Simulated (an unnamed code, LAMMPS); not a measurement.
**What do other settings change for amorphous 43Bi2O3-57BaO (mol %) (99 atoms)?**

Density of this cell: 9.49 g/cm³. The cell holds 99 atoms: 26 Bi, 17 Ba and 56 O. Cell: a = 11.487 Å, b = 11.487 Å, c = 11.487 Å, α = 90.0°, β = 90.0°, γ = 90.0°. 99 atoms (26 Gd, 17 Ba, 56 O) placed at random at 8.51 g/cm³, melted at 5000 K for 10 ps at fixed volume with the Morse and Coulomb pair potential with partial charges (Pedone, Malavasi, Menziani, Cormack and Segre, J. Phys. Chem. B 110, 11780 (2006)). Quenched from 5000 K to 300 K at 50 K/ps and fixed volume, held 5 ps, then minimised at fixed cell. Then Gd was replaced by Bi and the cell scaled by 1.02 (the potential has no terms for the new elements, so the cell is a start for a DFT relaxation).

Geometry: as in the input.

Reference run: Kohn-Sham DFT, PBE, PAW (set soft_2), plane waves (unnamed code), cutoff 420 eV, Γ point, gaussian smearing of 0.05 eV.

| Item | Value |
| --- | --- |
| r.m.s. force component | 0.7608 eV/Å |
| pressure | 19.08 GPa |
| gap (highest filled to lowest empty level) | 1.231 eV |
| SCF cycles | 8 |
| time | 88 s on 8 threads of Arm Neoverse V2, shared host |

Q: Estimate how much each variant changes the results, and its time and memory.
- functional BLYP
- cutoff 350 eV
- support functions medium
- norm-conserving potentials (1240 eV)

Each row is set against the plane-wave reference (Kohn-Sham DFT, PBE, PAW (set soft_2), plane waves; r.m.s. force component 0.761 eV/Å). Energies are set beside the reference only for runs with its functional, potentials and electron count. The program adds a Pulay correction for the finite basis to its stress, so pressure follows the cutoff otherwise than in a code without one. Times are for 8 threads of Arm Neoverse V2, shared host. The reference's time includes Bader charges and grids, which some other runs skip.

```tsv
run	Δ force, r.m.s. (meV/Å)	share of r.m.s. force (%)	Δ energy (meV/atom)	Δ pressure (GPa)	Δ gap (eV)	cycles	time	host memory (GiB)
reference	-	-	-	-	-	8	88 s	2.5
functional BLYP	51.9	6.82	-	5.77	0.103	8	17 s	2.5
cutoff 350 eV	4.64	0.609	47.5	-0.0012	9.0e-4	8	13 s	2.0
support functions medium	1.55	0.204	-5.06	0.0128	0.0013	17	2.6 min	5.0
norm-conserving potentials (1240 eV)	3.60	0.473	-	0.0081	0.0062	18	4.2 min	8.8
```

Among the changes of functional, dispersion, potentials or spin set against this reference, functional BLYP moves the forces most, by 52 meV/Å r.m.s. (6.8 %). Among numerical settings the force difference runs from 1.6 meV/Å (support functions medium) to 4.6 meV/Å (cutoff 350 eV). At 99 atoms the run with support functions medium takes roughly 1.8 times the time of plane waves (whose run also made extra analyses, so the like-for-like ratio is larger), in 17 SCF cycles against 8. In energy the support functions at preset levels lie below plane waves at 420 eV. Their grid holds more waves than that cutoff, so part of the difference is likely the reference's own basis error. 

[Logs are printed without paths, hosts, clocks, repeated set-up lines and the standing remarks that a program may print on its own settings, such as how far it seeks lower states.]

[Hosts, paths, dates, database ids (printed as entryN), source tags and the programs' standing remarks are cut or masked in the printed files.]
